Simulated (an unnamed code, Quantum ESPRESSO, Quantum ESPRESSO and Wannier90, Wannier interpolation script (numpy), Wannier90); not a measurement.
## MnPt3: anomalous Hall and Nernst conductivities from Wannier functions

Aim: the intrinsic anomalous Hall and Nernst conductivities of MnPt3, and how far they are converged.

Method: PBE, plane waves, spinors with spin–orbit coupling; Wannier interpolation, in Quantum ESPRESSO and Wannier90.

This is a report of a sequence of runs, with most program output left out.

**1. The starting structure**

Symmetry: Pm-3m, No. 221, cubic system. Conventional cell: a = 3.900 Å, b = 3.900 Å, c = 3.900 Å, α = 90.00°, β = 90.00°, γ = 90.00°. Nearest to Mn lie 12 Pt at 2.76 Å. Nearest to Pt lie 4 Mn at 2.76 Å and 8 Pt at 2.76 Å. Farther neighbours are not listed.

The cell is taken from the Crystallography Open Database. 

**2. Self-consistent run**

Anomalous and spin Hall currents need spin–orbit coupling here, so the states are spinors from the start. The run fixes the density and the energy scale for the windows of the Wannier step. With the coupling on, the direction of the moments lowers the symmetry and decides which components may be finite.

Starting order: parallel moments, majority spin along (0.71, 0.71, 0.00).

File scf.in:

```
&control
  calculation = 'scf', prefix = 'w', outdir = './tmp', pseudo_dir = './pseudo'
/
&system
  ibrav = 0, nat = 4, ntyp = 2
  ecutwfc = 82
  occupations = 'smearing', smearing = 'fd', degauss = 0.003675
  nbnd = 107
  noncolin = .true., lspinorb = .true.
  starting_magnetization(1) = 0.350, angle1(1) = 90.0000, angle2(1) = 45.0000
/
&electrons
  conv_thr = 1e-09, mixing_beta = 0.4, mixing_mode = 'plain', electron_maxstep = 100
/
CELL_PARAMETERS angstrom
 3.90000000 0.00000000 0.00000000
 0.00000000 3.90000000 0.00000000
 0.00000000 0.00000000 3.90000000
ATOMIC_SPECIES
 Mn 1.0 Mn.upf
 Pt 1.0 Pt.upf
ATOMIC_POSITIONS crystal
 Mn 0.00000000 0.00000000 0.00000000
 Pt 0.00000000 0.50000000 0.50000000
 Pt 0.50000000 0.00000000 0.50000000
 Pt 0.50000000 0.50000000 0.00000000
K_POINTS automatic
 6 6 6 0 0 0
```

Launch:

```console
$ OMP_NUM_THREADS=1 mpirun -n 8 pw.x -nk 8 -in scf.in > scf.out
```

Elapsed: 9.4 min, on 8 MPI ranks of Arm Neoverse N1, shared host; 75 min of CPU time.

This step gave:

```yaml
fermi_energy: 21.71 eV
magnetization: 2.92, 2.92, 0 μB
absolute_magnetization: 4.38 μB
```

Spin moment in the sphere by atom:

```csv
atom,x (μB),y (μB),z (μB),size
Mn1,2.67,2.67,0.00,3.77
Pt2,0.08,0.08,0.00,0.11
Pt3,0.08,0.08,0.00,0.11
Pt4,0.08,0.08,0.00,0.11
```

The run ends ferromagnetic, in the typed pattern.

**3. Reference path**

A path that lies mostly off the mesh serves as the test of the interpolation.

File bands.in:

```
&control
  calculation = 'bands', prefix = 'w', outdir = './tmp', pseudo_dir = './pseudo', verbosity = 'low'
/
&system
  ibrav = 0, nat = 4, ntyp = 2
  ecutwfc = 82
  occupations = 'smearing', smearing = 'fd', degauss = 0.003675
  nbnd = 107
  noncolin = .true., lspinorb = .true.
  starting_magnetization(1) = 0.350, angle1(1) = 90.0000, angle2(1) = 45.0000
/
&electrons
  conv_thr = 1e-09, mixing_beta = 0.4, mixing_mode = 'plain', electron_maxstep = 100, diago_full_acc = .true.
/
CELL_PARAMETERS angstrom
 3.90000000 0.00000000 0.00000000
 0.00000000 3.90000000 0.00000000
 0.00000000 0.00000000 3.90000000
ATOMIC_SPECIES
 Mn 1.0 Mn.upf
 Pt 1.0 Pt.upf
ATOMIC_POSITIONS crystal
 Mn 0.00000000 0.00000000 0.00000000
 Pt 0.00000000 0.50000000 0.50000000
 Pt 0.50000000 0.00000000 0.50000000
 Pt 0.50000000 0.50000000 0.00000000
K_POINTS crystal_b
6
 0.00000000 0.00000000 0.00000000 10
 0.00000000 0.50000000 0.00000000 10
 0.50000000 0.50000000 0.00000000 10
 0.00000000 0.00000000 0.00000000 10
 0.50000000 0.50000000 0.50000000 10
 0.00000000 0.50000000 0.00000000 10
```

Launch:

```console
$ OMP_NUM_THREADS=1 mpirun -n 8 pw.x -nk 8 -in bands.in > bands.out
```

Wall time 5.2 min (8 MPI ranks); 42 min of CPU time.

**4. States on the Wannier mesh**

This interface needs every point of a uniform mesh, without symmetry, and many empty states for the outer window.

File nscf.in:

```
&control
  calculation = 'nscf', prefix = 'w', outdir = './tmp', pseudo_dir = './pseudo', verbosity = 'low'
/
&system
  ibrav = 0, nat = 4, ntyp = 2
  ecutwfc = 82
  occupations = 'smearing', smearing = 'fd', degauss = 0.003675
  nbnd = 178
  noncolin = .true., lspinorb = .true.
  starting_magnetization(1) = 0.350, angle1(1) = 90.0000, angle2(1) = 45.0000
  nosym = .true., noinv = .true.
/
&electrons
  conv_thr = 1e-09, mixing_beta = 0.4, mixing_mode = 'plain', electron_maxstep = 100, diago_full_acc = .true.
/
CELL_PARAMETERS angstrom
 3.90000000 0.00000000 0.00000000
 0.00000000 3.90000000 0.00000000
 0.00000000 0.00000000 3.90000000
ATOMIC_SPECIES
 Mn 1.0 Mn.upf
 Pt 1.0 Pt.upf
ATOMIC_POSITIONS crystal
 Mn 0.00000000 0.00000000 0.00000000
 Pt 0.00000000 0.50000000 0.50000000
 Pt 0.50000000 0.00000000 0.50000000
 Pt 0.50000000 0.50000000 0.00000000
K_POINTS crystal
64
 0.0000000000 0.0000000000 0.0000000000 0.01562500
 0.0000000000 0.0000000000 0.2500000000 0.01562500
 0.0000000000 0.0000000000 0.5000000000 0.01562500
 ... (the rest of the uniform mesh)
```

Launch:

```console
$ OMP_NUM_THREADS=1 mpirun -n 8 pw.x -nk 8 -in nscf.in > nscf.out
```

Run time: 13 min. Hardware: 8 MPI ranks; 1.7 h of CPU time.

**5. The interface to Wannier90**

Overlaps between neighbouring points give spreads and the position operator; the spin matrices serve the spin current.

File pw2wan.in:

```
&inputpp
  outdir = './tmp', prefix = 'w', seedname = 'w'
  write_mmn = .true., write_amn = .true., write_spn = .true., spn_formatted = .true.
/
```

Launch:

```console
$ OMP_NUM_THREADS=1 mpirun -n 8 pw2wannier90.x -in pw2wan.in > pw2wannier90.out
```

It took 89 s on 8 MPI ranks.

**6. Wannier90**

The subspace is chosen for smoothness across the zone with the frozen states kept; with no localisation steps the functions are the projections of the trial orbitals on that subspace.

File w.win:

```
num_wann = 72
num_bands = 146
exclude_bands = 1-32
dis_win_max = 64.56
dis_froz_max = 24.71
dis_num_iter = 40
dis_conv_tol = 1e-7
dis_mix_ratio = 0.8
num_iter = 0
conv_tol = 1e-6
conv_window = 4
num_print_cycles = 50
guiding_centres = true
spinors = true
spn_formatted = true
write_u_matrices = true
begin projections
f=0.000000,0.000000,0.000000:s;p;d
f=0.000000,0.500000,0.500000:s;p;d
f=0.500000,0.000000,0.500000:s;p;d
f=0.500000,0.500000,0.000000:s;p;d
end projections
begin unit_cell_cart
ang
 3.90000000 0.00000000 0.00000000
 0.00000000 3.90000000 0.00000000
 0.00000000 0.00000000 3.90000000
end unit_cell_cart
begin atoms_frac
Mn 0.00000000 0.00000000 0.00000000
Pt 0.00000000 0.50000000 0.50000000
Pt 0.50000000 0.00000000 0.50000000
Pt 0.50000000 0.50000000 0.00000000
end atoms_frac
mp_grid = 4 4 4
begin kpoints
 0.0000000000 0.0000000000 0.0000000000
 0.0000000000 0.0000000000 0.2500000000
 0.0000000000 0.0000000000 0.5000000000
 ... (the rest of the uniform mesh)
end kpoints
```

Launch:

```console
$ OMP_NUM_THREADS=1 mpirun -n 8 wannier90.x w > wannier90.out
```

Wannier90's subspace iteration was stopped at its cap, which is common practice; the check of the interpolation is the first test of the model.

This step gave:

| Quantity | Value |
| --- | --- |
| gauge-invariant spread | 53.59 Å² |
| diagonal spread | 7.25e-4 Å² |
| off-diagonal spread | 39.82 Å² |
| total spread | 93.42 Å² |

**7. Check of the interpolation**

Before any sum the model is held against the path.

File w.win:

```
(the same file with)
geninterp = true
```

Launch:

```console
$ OMP_NUM_THREADS=1 postw90.x w > geninterp.out
```

Wannier model against the run's bands. Electronic bands along the path, in eV, zero at the Fermi level; # counts the bands kept:

| point | #32 | #33 | #34 | #35 | #36 | #37 | #38 | #39 |
| --- | --- | --- | --- | --- | --- | --- | --- | --- |
| Γ | 0.72 | 0.79 | 0.89 | 0.94 | 1.29 | 1.33 | 1.38 | 1.44 |
| halfway | -0.56 | -0.39 | -0.23 | -0.17 | 0.56 | 0.67 | 1.46 | 1.53 |
| X | -1.29 | -0.66 | -0.59 | -0.31 | 0.54 | 0.65 | 0.92 | 0.95 |
| halfway | -1.10 | -0.81 | -0.62 | -0.51 | -0.22 | -0.16 | 1.23 | 1.41 |
| M | -1.54 | -1.45 | -1.41 | -1.19 | 0.60 | 1.26 | 1.27 | 1.49 |
| halfway | -0.77 | -0.62 | -0.40 | -0.26 | -0.16 | 1.43 | 1.53 | 1.54 |
| Γ | 0.72 | 0.79 | 0.89 | 0.94 | 1.29 | 1.33 | 1.38 | 1.44 |
| halfway | -0.52 | -0.42 | -0.32 | 0.20 | 0.34 | 1.36 | 1.37 | 1.72 |
| R | -0.51 | -0.44 | -0.19 | -0.16 | -0.12 | -0.04 | 0.29 | 0.34 |
| halfway | -0.71 | -0.58 | -0.49 | -0.42 | -0.13 | -0.02 | 1.21 | 1.54 |
| X | -1.29 | -0.66 | -0.59 | -0.31 | 0.54 | 0.65 | 0.92 | 0.95 |

The same for DFT:

| point | #32 | #33 | #34 | #35 | #36 | #37 | #38 | #39 |
| --- | --- | --- | --- | --- | --- | --- | --- | --- |
| Γ | 0.72 | 0.79 | 0.89 | 0.94 | 1.29 | 1.33 | 1.38 | 1.44 |
| X | -1.29 | -0.66 | -0.59 | -0.31 | 0.54 | 0.65 | 0.92 | 0.95 |
| M | -1.54 | -1.45 | -1.41 | -1.19 | 0.60 | 1.26 | 1.27 | 1.49 |
| Γ | 0.72 | 0.79 | 0.89 | 0.94 | 1.29 | 1.33 | 1.38 | 1.44 |
| R | -0.51 | -0.44 | -0.19 | -0.16 | -0.12 | -0.04 | 0.29 | 0.34 |
| X | -1.29 | -0.66 | -0.59 | -0.31 | 0.54 | 0.65 | 0.92 | 0.95 |

Read from the output:

| Quantity | Value |
| --- | --- |
| miss along the path near the Fermi energy, r.m.s. | 0.0041 eV |
| miss along the path near the Fermi energy, largest | 0.0237 eV |

**8. Hall conductivity by postw90**

postw90 sums the same curvature point by point at zero temperature, here on a coarse mesh as a check of size and sign.

File w.win:

```
(the same file with)
berry = true
berry_task = ahc
berry_kmesh = 16 16 16
berry_curv_adpt_kmesh = 3
berry_curv_adpt_kmesh_thresh = 100
fermi_energy_min = 20.7131
fermi_energy_max = 22.7131
fermi_energy_step = 0.1
```

Launch:

```console
$ OMP_NUM_THREADS=1 mpirun -n 8 postw90.x w > ahc.out
```

T = 0 K, mesh [16, 16, 16]. The anomalous Hall conductivity by shift of the Fermi energy, zero at the Fermi energy typed for the model:

```
shift of the Fermi energy (eV)  yz = zx (S/cm)  xy (S/cm)
                        -1.000            -484      -17.2
                        -0.900            -413          0
                        -0.800           -1026          0
                        -0.700            -905          0
                        -0.600            -623          0
                        -0.500           -1198          0
                        -0.400           -1188          0
                        -0.300           -1564          0
                        -0.200           -1002          0
                        -0.100            -893          0
                         0.000            -906          0
                         0.100            -367          0
                         0.200            -441          0
                         0.300            -494          0
                         0.400            -515          0
                         0.500            -326          0
                         0.600            -208          0
                         0.700            -277          0
                         0.800            -250          0
                         0.900            -301          0
                         1.000            -272          0
```

The scan is centred on the Fermi energy typed for the model. At zero temperature and on this coarse mesh it is a rough check: at zero shift it gives (-906, -906, 0) S/cm, and the dense sum at 300 K, made further on, gives (-779, -779, 0) at a Fermi energy moved by -34 meV.

**9. Sums over the zone**

Now the model is summed over the zone. Several meshes show the convergence; the finer ones use the symmetry of the state to skip equivalent points.

A script takes Wannier90's subspace and gauge as they are, with no iterations of its own, and reads the exact spin matrices. Pairs of states closer than 0.02 eV are damped in the spin and orbital sums (the key broadening serves the optics alone). Meshes are rounded to multiples of the Wannier mesh, and the results are averaged over the point group, which imposes its zeros and equalities. The key l_leaves_out drops the listed p shells from the orbital operator. Vectors are given as (σ_yz, σ_zx, σ_xy). The axis is that of the majority spin, which the programs print as a positive magnetization (up less down electrons); the magnetic moment of electrons points against their spin, so papers that count along it give the other sign.

File berry.in:

```
seed = w
model = wannier90
reduce_mesh = true
fermi_energy = 21.71310
temperature = 300
threads = 8
electrons = 37
moments = 2.668 2.668 0.000  0.079 0.081 -0.000  0.081 0.079 -0.000  0.081 0.081 0.000
meshes = 16 16 16  36 36 36  52 52 52
outer_window = 11.66 64.56
frozen_window = 11.66 24.71
l_leaves_out = 2 5 8 11  # p shells of the metals
broadening = 0.2
plane = -0.5 -0.0 -0.5  1 0 0  0 0 1
plane_points = 61
node_window = 0.2
node_mesh = 10
```

Launch:

```console
$ python berry.py berry.in
```

Elapsed: 4.5 min, on 8 threads; peak memory 0.99 GiB.

Counting electrons on the dense mesh moves the Fermi energy by -34 meV from the typed one; the mesh and smearing of the self-consistent run and the miss of the model all enter. All sums of the script use the moved value.

The model follows the run's bands within 1.5 eV of the Fermi energy to 4.1 meV r.m.s. and 24 meV at worst, inside the 50 and 400 meV that were set as limits.

On the meshes from coarse to fine the Hall conductivity along the spin axis at 300 K reads -1028, -1090 and -1101 S/cm. The last step changes it by about 1 %, so at the Fermi energy the sum has settled for this model.

T = 300 K, mesh [52, 52, 52]. The anomalous Hall conductivity, yz = zx by shift of the Fermi energy, zero at the neutral filling:

```
shift of the Fermi energy (eV)  anomalous Hall conductivity, yz = zx (S/cm)
                         -1.50                                          487
                         -1.40                                          437
                         -1.35                                          386
                         -1.25                                          224
                         -1.20                                         14.4
                         -1.10                                         -336
                         -1.00                                         -237
                         -0.95                                         -270
                         -0.85                                         -566
                         -0.75                                         -894
                         -0.70                                         -813
                         -0.60                                         -672
                         -0.55                                         -718
                         -0.45                                        -1077
                         -0.35                                        -1296
                         -0.30                                        -1391
                         -0.20                                        -1261
                         -0.10                                        -1025
                         -0.05                                         -887
                          0.00                                         -779
                          0.05                                         -692
                          0.10                                         -574
                          0.20                                         -528
                          0.30                                         -547
                          0.35                                         -517
                          0.45                                         -392
                          0.55                                         -243
                          0.60                                         -216
                          0.70                                         -201
                          0.75                                         -236
                          0.85                                         -283
                          0.95                                         -261
                          1.00                                         -227
                          1.10                                         -190
                          1.20                                         -178
                          1.25                                         -136
                          1.35                                        -18.7
                          1.40                                        -20.9
                          1.50                                          113
```

(Continued in part 2 of 2.)

[Logs and program files are shortened in this print: banners, set-up blocks, solver, clock and traceback lines can be left out without a mark of their own.]

[Logs are printed without paths, hosts, clocks, repeated set-up lines and the standing remarks that a program may print on its own settings, such as how far it seeks lower states.]

[Hosts, paths, dates, database ids (printed as entryN), source tags and the programs' standing remarks are cut or masked in the printed files.]

[Where a cell is said to come from a database of computed structures, the database is the Materials Project.]

[Lattice constants of own cells that a recipe calls measured were typed without a cited source.]

[This study's Quantum ESPRESSO runs used version 7.5.]
